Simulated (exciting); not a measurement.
Consider AgI, space group P2_1/m.

```xyz
4
Lattice="4.3498 0.0000 0.0000 0.0000 4.3964 0.0000 -0.1673 0.0000 6.0948" Properties=species:S:1:pos:R:3 pbc="T T T"
I     1.1006    1.0991    4.5184
I     3.0818    3.2973    1.5764
Ag    3.4319    3.2973    4.7341
Ag    0.7505    1.0991    1.3607
```

Absorber: atom 1, with 3 Ag at 2.98 Å, 1 Ag at 3.18 Å and 2 Ag at 3.21 Å (distorted octahedral, site symmetry m). Method: exciting, all-electron LAPW+lo, LDA, exchange and screened direct term (singlet BSE), 3×3×2 shifted k points, 39 conduction bands, |G+q| up to 3 bohr⁻¹ (2 in the exchange term), full RPA screening with nempty = 72, Lorentzian half width 1.54 eV.

Question: What does the I L₃ spectrum look like, and is there a bound core exciton?

Bound core exciton? Undecided on this mesh: the first bright state (over 5 % of the brightest) lies at 0.43 eV from the Kohn–Sham onset and at -0.42 eV from the lowest bare transition of its own mesh. Maxima (height): 11.8 eV (1.00).

Energy from the Kohn–Sham onset, core level to the lowest empty state found on the meshes used; Im ε in relative units:

```
E (eV)  Im ε
  -8.5  0.03
  -8.0  0.03
  -7.5  0.03
  -7.0  0.03
  -6.5  0.04
  -6.0  0.04
  -5.5  0.04
  -5.0  0.05
  -4.5  0.05
  -4.0  0.05
  -3.5  0.06
  -3.0  0.07
  -2.5  0.08
  -2.0  0.09
  -1.5  0.11
  -1.0  0.13
  -0.5  0.16
   0.0  0.19
   0.5  0.23
   1.0  0.27
   1.5  0.31
   2.0  0.35
   2.5  0.39
   3.0  0.44
   3.5  0.51
   4.0  0.59
   4.5  0.65
   5.0  0.70
   5.5  0.72
   6.0  0.73
   6.5  0.72
   7.0  0.72
   7.5  0.73
   8.0  0.75
   8.5  0.77
   9.0  0.80
   9.5  0.84
  10.0  0.89
  10.5  0.94
  11.0  0.97
  11.5  1.00
  12.0  1.00
  12.5  0.99
  13.0  0.97
  13.5  0.95
  14.0  0.94
  14.5  0.92
  15.0  0.90
  15.5  0.86
  16.0  0.83
  16.5  0.79
  17.0  0.75
  17.5  0.73
  18.0  0.72
  18.5  0.70
  19.0  0.67
```

A mesh of 18 points doesn't converge binding energies, and fine structure above the first lines is partly noise of the mesh. The kernel cutoff is low for a compact core orbital, so the effect of exchange is a lower bound. The zero comes from the unshifted 4×3×3 ground-state mesh; it is exact only where the band minimum lies on that mesh. The conduction states carry no spin here, so the exchange coupling to the spinor core hole is only partly held. This core level is treated alone, with no coupling to its spin–orbit partner. The structure is a Materials Project entry, computed there, and may be a hypothetical form.

Measured cost of this study's runs, whether or not they are used above (exciting, LDA, LAPW, AgI, 4 atoms), all on 4 MPI ranks of Arm Neoverse V2, shared host:

| run | k-mesh | empty bands | runs | wall time |
| --- | --- | --- | --- | --- |
| SCF | 4×3×3 | – | 2 | 42 to 44 s each |
| core-level BSE | 3×3×2 | 39 | 1 | 8.1 min |

Each time is that of one step. Some steps read the files of earlier runs, which need not all be listed here.

[Banner, clock and machine lines of the logs are left out without a mark of their own.]

[Logs are printed without paths, hosts, clocks, repeated set-up lines and the standing remarks that a program may print on its own settings, such as how far it seeks lower states.]

[Hosts, paths, dates, database ids (printed as entryN), source tags and the programs' standing remarks are cut or masked in the printed files.]
